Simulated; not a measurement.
# Angle-resolved view of the (100) face of wurtzite AlN (16-atom slab)

How far below the vacuum do the levels of the (100) face of wurtzite AlN (16-atom slab) lie, and where along the normal do they sit?

Main program and level: unnamed code; DFT, PBE, plane-wave PAW, default files, scalar-relativistic.

The database entry behind the starting cell differs from later determinations by our own check (inner coordinate u about 0.002 short), so it need not match the best structure at ambient conditions.

**1. The starting structure**

It takes space group P6_3mc (No. 186, hexagonal). The conventional cell has a = 3.113 Å, b = 3.113 Å, c = 4.981 Å, α = 90.00°, β = 90.00°, γ = 120.00°. Nearest to Al lie 4 N at 1.89 Å. Nearest to N lie 4 Al at 1.89 Å. Farther neighbours and most contacts between anions are not listed.

Structure file:

```
Al N
1.0
     3.11300    0.00000    0.00000
    -1.55650    2.69594    0.00000
     0.00000    0.00000    4.98100
Al N
2 2
Direct
  0.66667 0.33333 0.50000
  0.33333 0.66667 0.00000
  0.66667 0.33333 0.88000
  0.33333 0.66667 0.38000
```

**2. The crystal that the slab is cut from**

The crystal itself, as given and without relaxation, is the reference for what the surface changes.

The input, input.yaml:

```yaml
crystal:
  lattice:
    - [3.113, 0.0, 0.0]
    - [-1.5565, 2.695937082, 0.0]
    - [0.0, 0.0, 4.981]
  atoms:
    - { symbol: Al, position: [0.6666666667, 0.3333333333, 0.5] }
    - { symbol: Al, position: [0.3333333333, 0.6666666667, 0.0] }
    - { symbol: "N", position: [0.6666666667, 0.3333333333, 0.88] }
    - { symbol: "N", position: [0.3333333333, 0.6666666667, 0.38] }
kpoints:
  mp_grid: { grid: [12, 12, 6] }
scf:
  occupations: { method: fermi_dirac, width: 0.02 }
  n_extra_bands: 12
hamiltonian:
  xc: pbe
  pseudopotentials: { kind: paw }
output:
  forces: true
  stress: true
  dos:
    projected: true
    de: 0.05
    e_range: [-30, 12]
    nscf_kmesh: { grid: [18, 18, 8] }
```

Command:

```bash
dft run input.yaml --threads 4 --pin off --max-ram 14336MiB --backend cpu --events-out ev --progress --plain --runs-dir out
```

Numbers of over 12 decimals in the logs are rounded to 6 here.

The log of the run:

```text
scf.n_extra_bands = 12 over 8 filled bands (N_el = 16.0): the run solves 20 bands
Engine: dft, x86_64-unknown-linux-gnu
Pseudopotentials: kind: paw
Pseudopotential: Al, paw, valence charge 3, recommended cutoff 420 eV (normal), Al.paw
Pseudopotential: N, paw, valence charge 5, recommended cutoff 420 eV (normal), N.paw
Functional definition: PBE
  parameter kappa = 0.804
  parameter beta = 0.066725
  exchange = pbe_x(kappa = kappa, mu = beta*pi^2/3)
  correlation = pbe_c(beta = beta)
Crystal: 4 atoms, lattice volume = 41.803 Å³
Basis set: ecut = 420 eV, 809 PW (Γ), exchange–correlation on 48×48×72 points (8 copies of the dense FFT grid, shifted against one another)
Bands: 20, of which v1, the nominal top of the filled ones, is band 8 counted from 1 (7 counted from 0)
Symmetry: 12 space group operations
Space group: P63mc (ITA 186), of the structure as read, at distance tolerance 3.5e-5 Å
k-points: 76 of 864 (time reversal used)
Non-local potential: Al, projectors of the file, l = 0: 2, l = 1: 2, l = 2: 1
Non-local potential: N, projectors of the file, l = 0: 2, l = 1: 2, l = 2: 1
PAW form: soft (Blöchl's): semilocal exchange-correlation on the pseudo side does not see the compensation charge
PAW one-centre angular grid: Al, 110 points (default); XC on 64 Gauss nodes
PAW one-centre angular grid: N, 110 points (default); XC on 64 Gauss nodes
Initial density: superposition of atomic densities (neutral atoms: chi_scale 0, normalization atom), corrected by the library's trained network
Initial wavefunctions: pseudopotential atomic-orbital guess
Functional: x = pbe(κ = 0.804, μ = 0.219515), c = pbe(β = 0.066725)
SCF iter   1: F=—  HF=-1848.497643 eV  |F-HF|=—  |Δ(HF+E_count)|=         —  Δρ=8.48e-4  dr2=1.56e-4  ethr=1.77e-3  ⟨swp⟩=6.0  Hψ=8285  notcnv=0  defer=7
preconditioner: auto → none  [insulator: Δε(μ)=4.209 eV  Ē_g=17.777 eV  σ=0.020 eV  W_gap=1.00  n_scr=2 (ndim 8)  ℏωp=23.0 eV  f_vac=0.000  D(μ)=0.00/eV (n_scr^D=0)  ε∞_Penn≈2.7]
SCF iter   2: F=—  HF=-1848.497887 eV  |F-HF|=—  |Δ(HF+E_count)|=   2.45e-4  Δρ=4.07e-4  dr2=2.61e-5  ethr=9.78e-7  ⟨swp⟩=2.1  Hψ=2777  notcnv=0  defer=181
SCF iter   3: F=—  HF=-1848.497747 eV  |F-HF|=—  |Δ(HF+E_count)|=   1.40e-4  Δρ=4.83e-5  dr2=4.54e-7  ethr=1.63e-7  ⟨swp⟩=2.1  Hψ=1625  notcnv=0  defer=181
iter 4 did not close the SCF: its close was put off for the readings that it lacked (scf_convergence_deferred on its scf_iter line)
SCF iter   4: F=-1848.497748 eV  HF=-1848.497748 eV  |F-HF|=5.76e-9  |Δ(HF+E_count)|=   9.99e-7  Δρ=7.14e-6  dr2=1.02e-8  ethr=2.84e-9  ⟨swp⟩=2.2  Hψ=1719  notcnv=0  defer=181
iter 5 did not close the SCF: its close was put off for the readings that it lacked (scf_convergence_deferred on its scf_iter line)
SCF iter   5: F=-1848.497748 eV  HF=-1848.497748 eV  |F-HF|=1.21e-10  |Δ(HF+E_count)|=   7.27e-9  Δρ=8.19e-7  dr2=2.08e-10  ethr=6.40e-11  ⟨swp⟩=2.6  Hψ=1812  notcnv=0  defer=181
SCF iter   6: F=-1848.497748 eV  HF=-1848.497748 eV  |F-HF|=2.50e-12  |Δ(HF+E_count)|=  6.59e-11  Δρ=1.19e-7  dr2=2.79e-12  ethr=1.30e-12  ⟨swp⟩=4.7  Hψ=6370  notcnv=0
SCF 1 converged in 6 iterations: F = -1848.497748 eV  dr2 = 2.79e-12
  greatest PAW one-centre occupation: 0.788 electrons in one spin orbital (limit 2), on the N atom at site 2 (counted from 0), in its partial waves of l = 0
NSCF: frozen V_eff on 185 k-points
SCF converged after 6 iterations
Free energy (F): -1848.497748 eV
Harris-Foulkes:  -1848.497748 eV  (|F-HF|=2.50e-12)
Internal energy: -1848.497748 eV  (E = F + TS)
E sigma→0 (E₀):  -1848.497748 eV
Fermi energy:    9.232554 eV
--- Per-component energies (eV) ---
  E_band       = 30.374896
  E_kinetic    = 318.954258
  E_local      = -448.269658  (includes V_loc(G=0)·N_el)
  E_nonlocal   = 110.843363
  E_hartree    = 155.685171
  E_xc         = -203.726253
  E_vxc        = -215.995679  (∫ρ·V_xc dr)
  E_paw        = -1190.321552  (= ΣΔE_a)
  E_vpaw       = -46.527945  (= ΣTr[D̂ρ^β])
  E_aug_tail   = 0.000194  (compensation charges beyond the density's cutoff)
  E_ewald      = -591.663270
  E_smearing   = -0.000000  (= −TS)
  E_closure    = 0.000000  (closes the sum)
  Σ components = -1848.497748   (vs F -1848.497748, Δ=0.00e0)
--- Forces (eV/Å), atoms counted from 1 ---
  atom   1  Al     0.00000000     0.00000000    -0.12923858
  atom   2  Al     0.00000000    -0.00000000    -0.12923858
  atom   3  N      0.00000000    -0.00000000     0.12921658
  atom   4  N     -0.00000000     0.00000000     0.12921658
  max |Σ_I F_I| component: 4.40e-5 eV/Å
--- Stress (GPa, compression-positive) ---
        3.192054      -0.000000      -0.000000
        0.000000       3.192054       0.000000
       -0.000000       0.000000       4.777584
  P = ⅓ Tr σ = 3.7206 GPa (37.206 kbar)
--- Band table (eV; the first three rows and the last of 76) ---
  k-point 0: bands = [... 4 lower, 6.2905, 6.9399, 6.9399, 7.1195, 11.3323, 13.7884, 17.7301, 18.2932, ... 8 higher]
  k-point 1: bands = [... 4 lower, 6.3319, 6.5210, 6.8938, 6.8938, 11.8238, 13.8548, 17.5576, 18.2601, ... 8 higher]
  k-point 2: bands = [... 4 lower, 6.4457, 6.4457, 6.7702, 6.7702, 12.7746, 13.9124, 17.2871, 18.3045, ... 8 higher]
  k-point 75: bands = [... 4 lower, 3.3008, 3.3008, 6.3417, 6.3417, 14.5522, 14.5522, 14.9884, 14.9884, ... 8 higher]
```

It took 7.4 s on 4 threads of Intel Xeon at 2.50GHz (Skylake/Cascade Lake), shared host; peak memory 0.41 GiB; 27 s of CPU time.

This step gave:

- free energy: -1848.4977 eV
- Fermi energy: 9.233 eV
- symmetry operations: 12
- pressure: 3.721 GPa
- gap on the k-mesh: 4.213 eV
- zero of energy: valence-band maximum
- share of occupied states in no projected shell: 0.0072 of the occupied states in the window

The DOS has structure finer than the step of the table below, so its rows give means over 1 eV, whole bins alone (the curve runs from -16.6 to 14.1 eV). Peaks (eV: height): total -12.5: 4.84, -0.9: 5.01, 11.8: 4.13, 12.4: 4.64; N 2p -4.8: 2.18, -0.9: 4.43, 12.4: 0.671; Al 3p -12.5: 1.22, 6.1: 1.15, 11.8: 1.38, 12.4: 1.63; N 2s -12.5: 3.55; Al 3s -4.8: 0.468, 9.8: 0.638, 11.8: 1.27, 12.4: 1.08.

The DOS by E, zero at the valence-band maximum; means over each step; values in states/eV/cell:

```
E (eV)    total     N 2p   Al 3p     N 2s    Al 3s
   -16        0        0       0        0        0
   -15    0.209  0.00153  0.0440   0.0998   0.0634
   -14    0.876  0.00977   0.263    0.463    0.138
   -13     2.63   0.0143   0.695     1.75    0.154
   -12    0.288   3.6e-4  0.0722    0.212  0.00229
   -11        0        0       0        0        0
   -10        0        0       0        0        0
    -9        0        0       0        0        0
    -8        0        0       0        0        0
    -7        0        0       0        0        0
    -6    0.141   0.0862  0.0296  0.00175   0.0232
    -5     2.18     1.38   0.391   0.0719    0.324
    -4     1.38    0.918   0.198   0.0897    0.164
    -3     1.66     1.21   0.275   0.0536    0.117
    -2     2.46     1.95   0.361   0.0335   0.0838
    -1     3.66     3.21   0.344   0.0167   0.0430
     0    0.518    0.488  0.0169   5.2e-4  0.00120
     1        0        0       0        0        0
     2        0        0       0        0        0
     3        0        0       0        0        0
     4  0.00315   1.2e-4  1.6e-4  0.00146  0.00133
     5    0.304   0.0247   0.149   0.0626   0.0299
     6     1.88    0.230   0.984    0.308    0.103
     7     1.39    0.225   0.688    0.210   0.0828
     8    0.759    0.129   0.296   0.0891    0.126
     9     1.94    0.267   0.780    0.139    0.349
    10     1.69    0.285   0.595   0.0459    0.370
    11     1.83    0.220   0.616   0.0427    0.549
    12     3.13    0.427    1.15   0.0494    0.839
    13     1.67    0.152   0.683   0.0114    0.156
```

The spectra weight each projected shell by its atomic cross section (Dirac–Hartree–Slater) and angular factor, for linear light with the analyser at 10° from the polarisation. Broadening, on top of any smearing of the DOS itself: a Gaussian of 0.3 eV and a Lorentzian of 0.2 eV plus 0.03 times the binding energy (full widths), Fermi edge at 300 K. Curves are cut 10 eV under the photon energy, above any shell that the free atom's threshold puts out of reach, or at the lower edge of the window: 11.2 eV at 21.2 eV, 16.6 eV at 150 eV, 16.6 eV at 1486.7 eV, 16.6 eV at 5950 eV and 16.6 eV at 8047.8 eV. Dipole terms alone, which is rough above 3 keV; no background, satellites or final-state effects.

Share of each shell in the spectrum's area (%), by photon energy:

```
shell  21.2 eV  150 eV  1486.7 eV  5950 eV  8047.8 eV
Al 3s      0.6     3.9       17.7     27.4       29.2
Al 3p      0.1     5.3        3.2      1.0        0.7
 N 2s      0.0    41.1       73.5     70.6       69.3
 N 2p     99.3    49.7        5.7      1.1        0.8
```

At this lattice the functional leaves a pressure of 3.7 GPa, which widens the bands against the functional's own equilibrium.

**3. Relaxing the atoms**

System of this step: AlN. The cell holds 16 atoms: 8 Al and 8 N. Its edges and angles: a = 3.113 Å, b = 4.981 Å, c = 21.986 Å, α = 90.0°, β = 90.0°, γ = 90.0°. It derives from AlN. How the cell was made: stoichiometric; both faces alike. Regions: L1, 2 atoms (1 N and 1 Al); L2, 2 atoms (1 N and 1 Al); L3, 2 atoms (1 Al and 1 N); mid, 4 atoms (2 Al and 2 N); rest, 6 atoms (3 Al and 3 N). Vacuum lies along c.

The cut or typed positions aren't at rest, and spectra shift with geometry, so the relaxation comes first. 8 atoms are held to stand for the bulk.

The input, input.yaml:

```yaml
crystal:
  lattice:
    - [3.113, 0.0, 0.0]
    - [0.0, 4.981, 0.0]
    - [0.0, 0.0, 21.98645694]
  atoms:
    - { symbol: Al, position: [1.0, 0.5, 0.704363463] }
    - { symbol: "N", position: [1.0, 0.12, 0.704363463] }
    - { symbol: Al, position: [0.5, 0.0, 0.66349077] }
    - { symbol: "N", position: [0.5, 0.62, 0.66349077] }
    - { symbol: "N", position: [0.5, 0.12, 0.581745385] }
    - { symbol: Al, position: [0.5, 0.5, 0.581745385] }
    - { symbol: Al, position: [1.0, 0.0, 0.540872693] }
    - { symbol: "N", position: [1.0, 0.62, 0.540872693] }
    - { symbol: Al, position: [1.0, 0.5, 0.459127307] }
    - { symbol: "N", position: [1.0, 0.12, 0.459127307] }
    - { symbol: Al, position: [0.5, 0.0, 0.418254615] }
    - { symbol: "N", position: [0.5, 0.62, 0.418254615] }
    - { symbol: Al, position: [0.5, 0.5, 0.33650923] }
    - { symbol: "N", position: [0.5, 0.12, 0.33650923] }
    - { symbol: "N", position: [1.0, 0.62, 0.295636537] }
    - { symbol: Al, position: [1.0, 0.0, 0.295636537] }
kpoints:
  mp_grid: { grid: [8, 4, 1] }
scf:
  occupations: { method: fermi_dirac, width: 0.02 }
  n_extra_bands: 13
hamiltonian:
  xc: pbe
  pseudopotentials: { kind: paw }
output:
  forces: true
  write_potential: true
  volumetric_format: []
relax:
  f_tol: 0.03
  max_steps: 45
  constraints: [{ sites: [4, 5, 6, 7, 8, 9, 10, 11] }]
```

The log of the run:

```text
[...]
Crystal: 16 atoms, lattice volume = 340.919 Å³
Basis set: ecut = 420 eV, 6683 PW (Γ), exchange–correlation on 48×72×300 points (8 copies of the dense FFT grid, shifted against one another)
Bands: 45, of which v1, the nominal top of the filled ones, is band 32 counted from 1 (31 counted from 0)
Symmetry: 4 space group operations
[...]
k-points: 15 of 32 (time reversal used)
[...]
SCF iter   1: F=—  HF=-7388.881242 eV  |F-HF|=—  |Δ(HF+E_count)|=         —  Δρ=1.86e-3  dr2=1.09e-2  ethr=1.77e-3  ⟨swp⟩=12.9  Hψ=4573  notcnv=0  defer=28
[...]
SCF iter   6: F=-7388.882898 eV  HF=-7388.882897 eV  |F-HF|=5.55e-7  |Δ(HF+E_count)|=   1.11e-5  Δρ=1.31e-5  dr2=6.89e-7  ethr=1.66e-8  ⟨swp⟩=11.5  Hψ=5479  notcnv=0
SCF 1 converged in 6 iterations: F = -7388.882898 eV  dr2 = 6.89e-7
[...]
relax step   1: F+E_penalty+E_count = -7388.88289761 eV  Δ(F+E_penalty+E_count) = +0.000e0 eV  max|allowed force component| = 1.786e0 eV/Å  Δτ_max = 0.0000 Å  (6 SCF iters, dr2 threshold 2.25e-5 eV, accepted)
[...]
iter 1 solved again at ethr=2.55e-4 eV; its pass at ethr=3.10e-3 eV (dr2=1.63e-1 eV) is discarded
[...]
SCF iter   6: F=-7389.511924 eV  HF=-7389.511921 eV  |F-HF|=3.53e-6  |Δ(HF+E_count)|=   2.45e-5  Δρ=4.96e-5  dr2=7.84e-6  ethr=1.56e-7  ⟨swp⟩=10.6  Hψ=6121  notcnv=0
SCF 2 converged in 6 iterations: F = -7389.511924 eV  dr2 = 7.84e-6
relax step   2: F+E_penalty+E_count = -7389.51192417 eV  Δ(F+E_penalty+E_count) = -6.290e-1 eV  max|allowed force component| = 1.041e0 eV/Å  Δτ_max = 0.1448 Å  (6 SCF iters, dr2 threshold 1.00e-4 eV, accepted)
SCF iter   1: F=—  HF=-7389.847771 eV  |F-HF|=—  |Δ(HF+E_count)|=         —  Δρ=8.73e-3  dr2=3.37e-1  ethr=1.30e-3  ⟨swp⟩=4.0  Hψ=1910  notcnv=0  defer=85
[...]
SCF iter   6: F=-7389.743627 eV  HF=-7389.743630 eV  |F-HF|=2.54e-6  |Δ(HF+E_count)|=   1.24e-5  Δρ=5.47e-5  dr2=1.01e-5  ethr=1.06e-7  ⟨swp⟩=10.9  Hψ=6134  notcnv=0
SCF 3 converged in 6 iterations: F = -7389.743627 eV  dr2 = 1.01e-5
[...]
relax step   3: F+E_penalty+E_count = -7389.74362702 eV  Δ(F+E_penalty+E_count) = -2.317e-1 eV  max|allowed force component| = 7.398e-1 eV/Å  Δτ_max = 0.0946 Å  (6 SCF iters, dr2 threshold 6.77e-5 eV, accepted)
[...]
relax step   4: F+E_penalty+E_count = -7389.77513714 eV  Δ(F+E_penalty+E_count) = -3.151e-2 eV  max|allowed force component| = 6.217e-2 eV/Å  Δτ_max = 0.0323 Å  (5 SCF iters, dr2 threshold 1.00e-4 eV, accepted)
[...]
relax step   5: F+E_penalty+E_count = -7389.77514653 eV  Δ(F+E_penalty+E_count) = -9.385e-6 eV  max|allowed force component| = 6.349e-2 eV/Å  Δτ_max = 0.0000 Å  (5 SCF iters, accepted)
SCF iter   1: F=—  HF=-7389.776930 eV  |F-HF|=—  |Δ(HF+E_count)|=         —  Δρ=5.03e-4  dr2=1.37e-3  ethr=3.38e-5  ⟨swp⟩=2.9  Hψ=1455  notcnv=0  defer=104
[...]
SCF iter   6: F=-7389.775932 eV  HF=-7389.775932 eV  |F-HF|=5.14e-9  |Δ(HF+E_count)|=   1.01e-7  Δρ=3.78e-6  dr2=5.06e-8  ethr=1.56e-10  ⟨swp⟩=10.0  Hψ=4779  notcnv=0
SCF 6 converged in 6 iterations: F = -7389.775932 eV  dr2 = 5.06e-8
relax step   6: F+E_penalty+E_count = -7389.77593204 eV  Δ(F+E_penalty+E_count) = -7.855e-4 eV  max|allowed force component| = 2.319e-2 eV/Å  Δτ_max = 0.0067 Å  (6 SCF iters, accepted)
NSCF: frozen V_eff on 15 k-points
the band table was solved once a step of the walk had ended and its energy, with any forces and stress, was formed, with the checks that follow a solve (4982 applications of the Hamiltonian). They found nothing against the state; the energy, forces and stress were not computed again (output.eigenvalues in the input reference)
WARN: The output density's exchange-correlation potential varies sharply where the density is thin. Do not read a vacuum level from v_tot or v_xc, or from such a field of the output density. On a cell that repeats whose density bears no net charge and no dipole along the vacuum's axis use v_es (v_loc + v_h of the components); under efield.dipole_correction with no amplitude use v_es + v_field, which holds any externa [...]
SCF converged after 6 iterations
Free energy (F): -7389.775932 eV
[...]
Internal energy: -7389.775932 eV  (E = F + TS)
E sigma→0 (E₀):  -7389.775932 eV
Fermi energy:    2.116551 eV
[...]
--- Forces (eV/Å), atoms counted from 1 ---
  atom   1  Al     0.00000000     0.00054337    -0.00959040
  atom   2  N      0.00000000    -0.00196970     0.00943798
  atom   3  Al     0.00000000     0.00175372    -0.02318626
  atom   4  N      0.00000000     0.00448173     0.01575311
  atom   5  N      0.00000000    -0.14207483     0.11335230
  atom   6  Al     0.00000000    -0.02147144    -0.39659123
  atom   7  Al     0.00000000     0.27708147     0.37735499
  atom   8  N      0.00000000    -0.11835035     0.39460873
  atom   9  Al     0.00000000     0.27708147    -0.37735499
  atom  10  N      0.00000000    -0.11835035    -0.39460873
  atom  11  Al     0.00000000    -0.02147144     0.39659123
  atom  12  N      0.00000000    -0.14207483    -0.11335230
  atom  13  Al     0.00000000     0.00175372     0.02318626
  atom  14  N      0.00000000     0.00448173    -0.01575311
  atom  15  N      0.00000000    -0.00196970    -0.00943798
  atom  16  Al     0.00000000     0.00054337     0.00959040
  max |Σ_I F_I| component: 1.21e-5 eV/Å
--- Band table (eV; the first three rows and the last of 15) ---
  k-point 0: bands = [... 28 lower, 0.4844, 0.5723, 0.6050, 0.7216, 3.4000, 3.7157, 5.7035, 6.1466, ... 9 higher]
  k-point 1: bands = [... 28 lower, 0.3974, 0.4800, 0.5104, 0.6482, 3.8881, 3.9965, 5.6759, 5.9588, ... 9 higher]
  k-point 2: bands = [... 28 lower, 0.3405, 0.3405, 0.5918, 0.5918, 4.1086, 4.1086, 5.9673, 5.9673, ... 9 higher]
  k-point 14: bands = [... 28 lower, -0.3383, -0.3383, 0.7786, 0.7786, 4.7368, 4.7368, 6.1468, 6.1468, ... 9 higher]
--- Relaxed structure (6 steps of the walk, 6 accepted, 0 SCFs on fresh bases) ---
  F+E_penalty+E_count = -7389.77593204 eV   max|allowed force component| = 2.319e-2 eV/Å
  atoms:
    - { symbol: Al, position: [1.0, 0.477707, 0.695071] }
    - { symbol: N, position: [1.0, 0.124555, 0.704282] }
    - { symbol: Al, position: [0.5, 0.010145, 0.668046] }
    - { symbol: N, position: [0.5, 0.627085, 0.665500] }
    - { symbol: N, position: [0.5, 0.120000, 0.581745385] }
    - { symbol: Al, position: [0.5, 0.5, 0.581745385] }
    - { symbol: Al, position: [1.0, 0.0, 0.540872693] }
    - { symbol: N, position: [1.0, 0.62, 0.540872693] }
    - { symbol: Al, position: [1.0, 0.5, 0.459127307] }
    - { symbol: N, position: [1.0, 0.120000, 0.459127307] }
    - { symbol: Al, position: [0.5, 0.0, 0.418254615] }
    - { symbol: N, position: [0.5, 0.62, 0.418254615] }
    - { symbol: Al, position: [0.5, 0.510145, 0.331954] }
    - { symbol: N, position: [0.5, 0.127085, 0.334500] }
    - { symbol: N, position: [1.0, 0.624555, 0.295718] }
    - { symbol: Al, position: [1.0, -0.022293, 0.304929] }
```

It took 50 s on 4 threads; peak memory 0.74 GiB; 3.1 min of CPU time.

Relaxation path:

```
step  energy less that of the first step (eV)  largest force component (eV/Å)
   1                                   0.0000                          1.7857
   2                                  -0.6290                          1.0410
   3                                  -0.8607                          0.7398
   4                                  -0.8922                          0.0622
   5                                  -0.8922                          0.0635
   6                                  -0.8930                          0.0232
```

The run keeps the 4 symmetry operations that it works with, so distortions that break them were not tested.

The atoms that moved most (Å):

```
atom     dx      dy      dz  length
 Al1  0.000  -0.111  -0.204   0.233
Al16  0.000  -0.111   0.204   0.233
 Al3  0.000   0.051   0.100   0.112
Al13  0.000   0.051  -0.100   0.112
  N4  0.000   0.035   0.044   0.057
 N14  0.000   0.035  -0.044   0.057
  N2  0.000   0.023  -0.002   0.023
 N15  0.000   0.023   0.002   0.023
```

A gap read on the k-mesh alone can miss the band edges.

Numbers from this step:

```yaml
free_energy: -7389.7759 eV
fermi_energy: 2.117 eV
symmetry_operations: 4
gap_on_the_k_mesh: 2.611 eV
ionisation_potential_upper_face: 5.593 eV
upper_vacuum_level_less_the_lowest_empty_level_kohn_sham_affinity: 2.983 eV
ionisation_potential_lower_face: 5.593 eV
```

The relaxation ends 56 meV an atom lower, with a largest force component of 0.023 eV/Å on the free atoms.

[end of part 1 of 4]

[Logs are printed without paths, hosts, clocks, repeated set-up lines and the standing remarks that a program may print on its own settings, such as how far it seeks lower states.]

[Hosts, paths, dates, database ids (printed as entryN), source tags and the programs' standing remarks are cut or masked in the printed files.]

[Maps of the electrostatic potential energy from the program leave out the sawtooth potential of an applied field or a dipole correction, so their vacuum need not be flat; work functions include it.]
